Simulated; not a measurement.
# Angle-resolved view of monolayer VO2F, part 6 of 6

How far below the vacuum do the levels of monolayer VO2F lie, and where along the normal do they sit?

DFT, r2SCAN+U, plane-wave PAW, default files, scalar-relativistic (the session's first sound run).

So far, ionisation potential, upper face (eV): step 3 (relaxation) 9.35; step 4 (layer-resolved bands, DOS and potential) 9.35.

## Step 6: With LDA (continued)

Level of this step: DFT, LDA+U, plane-wave PAW, default files, scalar-relativistic.

Peaks of A(k,E) at the labelled points: for each region the eleven nearest the zero at most, each over 6 % of that point's highest, and the highest may be left out; weight and spread sum the levels within three half widths or 0.3 eV, so near peaks share levels. Peaks of the spectral function, the first 40 of 140 rows:

```
point  weight on  E (eV)  A (1/eV)  weight near the peak  rms spread of levels (eV)
    X      total   -3.85     10.07                     6                      0.103
    X      total   -3.65     16.42                     6                      0.103
    X      total   -2.97     10.45                     4                      0.069
    X      total   -2.85     10.39                     4                      0.069
    X      total   -1.33     17.66                     6                      0.074
    X      total   -0.95     8.805                     2                          0
    X      total    2.69     8.577                     4                      0.141
    X      total    2.97     8.572                     4                      0.141
    X      total    4.37      15.3                     4                      0.018
    X      total    4.85     8.372                     2                          0
    X        top   -3.85     0.788                 0.346                      0.111
    X        top   -3.65     0.722                 0.346                      0.111
    X        top   -2.85     0.238                 0.061                      0.037
    X        top   -1.33     0.212                 0.056                      0.033
    X        top    2.97     0.059                 0.023                      0.137
    X        top    4.35     0.154                 0.039                       0.01
    X        top    4.85     0.065                 0.015                          0
    X     middle   -3.85     1.951                  1.12                      0.105
    X     middle   -3.65     3.057                  1.12                      0.105
    X     middle   -2.97     4.577                 1.396                       0.06
    X     middle   -1.47     5.797                 2.474                      0.077
    X     middle   -1.35     6.232                 2.474                      0.077
    X     middle   -0.97     1.705                 0.345                          0
    X     middle    2.69     4.666                 2.115                      0.141
    X     middle    2.97     4.392                 2.115                      0.141
    X     middle    4.37     8.316                 2.168                      0.018
    X     middle    4.85     4.655                 1.114                          0
    X     bottom   -3.85      0.25                 0.133                       0.11
    X     bottom   -3.63     0.335                 0.133                       0.11
    X     bottom   -2.97     0.149                 0.043                      0.059
    X     bottom   -1.33     1.066                 0.291                      0.055
    X     bottom   -0.95     0.914                 0.219                          0
    X     bottom    2.69     0.328                   0.1                       0.11
    X     bottom    2.95     0.101                   0.1                       0.11
    X     bottom    4.35     0.478                 0.126                      0.018
    X     bottom    4.85     0.113                 0.025                          0
    Γ      total   -3.95      9.96                     4                      0.076
    Γ      total   -3.81     10.01                     4                      0.076
    Γ      total   -3.21     9.114                     4                      0.115
    Γ      total   -2.97      9.19                     4                      0.115
```

From the valence-band maximum. The planar mean, electrostatic potential by z:

```
z (Å)  planar mean, electrostatic potential (eV)
    0                                       8.53
    1                                       7.89
    2                                       7.89
    3                                       7.89
    4                                       7.89
    5                                       7.88
    6                                       7.81
    7                                       4.38
    8                                      -7.89
    9                                       2.01
   10                                       3.58
   11                                       9.04
   12                                       9.19
   13                                       9.19
   14                                       9.19
   15                                       9.19
   16                                       9.19
   17                                       8.87
```

Levels are drawn here with a half width of 0.08 eV, so heights of A(k,E) don't compare between steps with other widths.

The two runs compared:

```
                                                                quantity  this run  base run  difference
                                   ionisation potential, upper face (eV)    9.1942    9.3485      -0.154
upper vacuum level less the lowest empty level (Kohn–Sham affinity) (eV)    6.5156    6.3659       0.150
                                                  gap on the k-mesh (eV)    2.6786    2.9825      -0.304
```

The two runs differ clearly in the gap on the k-mesh: 2.68 eV against 2.98 eV.

No moment survives the cycle: this start ends non-magnetic.

## Step 7: Results

```json
{
 "ionisation potential": "9.35 eV (upper face; lower face 7.95 eV)",
 "electron affinity (Kohn–Sham)": "6.37 eV (slab's lowest empty level against the upper vacuum)"
}
```

In words: The valence top of monolayer VO2F lies 9.35 eV (upper face; lower face 7.95 eV) below the vacuum and the lowest empty level 6.37 eV below the vacuum of the upper face. The gap on the path is indirect, from a point between Y and S to X. The scalar-relativistic gap is 0.26 eV wider than in the crystal as given, the usual direction, since the bands that disperse along the stacking narrow in few sheets; relaxation of the sheet may add to it. At 21.2 eV the valence spectrum has its highest listed peaks within 10.8 eV at 0.3 eV (O 2p), 1.3 eV (O 2p) and 4.0 eV (F 2p). At 1486.7 eV the valence spectrum has its highest listed peaks within 13 eV at 1.3 eV (mixed, O 2p leading) and 4.0 eV (F 2p), and the deeper F 2s line at 22.6 eV is higher still. The shell named is the one with most of the intensity, cross sections included, not always the one with most states there. In the main run, from 1486.7 eV towards hard X-rays the O 2s share grows by 11 points, as its cross section falls more slowly with photon energy than those of the shells it gains on. With LDA, the ionisation potential moves from 9.35 to 9.19 eV. The structure comes from a computed Materials Project entry, not from a measurement. The affinity uses the Kohn–Sham gap, which is too small, so the true affinity is lower and the true ionisation potential usually higher.

Measured cost of this study's runs, whether or not they are used above (VO2F), all on 2 threads of Intel Xeon 6975P-C (Granite Rapids), shared host:

| run | level | atoms | k-mesh | cutoff | dense mesh | wall time |
| --- | --- | --- | --- | --- | --- | --- |
| SCF, fields at the nuclei and DOS | r2SCAN+U, spin-polarised | 4 | 10×10×8 | 500 eV | 14×14×10 | 2.7 min |
| cell relaxation | r2SCAN+U+D3(BJ), spin-polarised | 4 | 8×6×1 | 500 eV | – | 2.9 min |
| SCF, states at listed k-points, fields at the nuclei and DOS | r2SCAN+U, spin-polarised | 4 | 8×6×1 | 500 eV | – | 49 s |
| SCF and core-level binding energies (stopped at its time limit) | r2SCAN+U, spin-polarised | 16 | 4×4×1 | 500 eV | – | 24 min |
| SCF and states at listed k-points | LDA+U, spin-polarised | 4 | 8×6×1 | 420 eV | – | 18 s |

[Logs are printed without paths, hosts, clocks, repeated set-up lines and the standing remarks that a program may print on its own settings, such as how far it seeks lower states.]

[Hosts, paths, dates, database ids (printed as entryN), source tags and the programs' standing remarks are cut or masked in the printed files.]

[Maps of the electrostatic potential energy from the program leave out the sawtooth potential of an applied field or a dipole correction, so their vacuum need not be flat; work functions include it.]
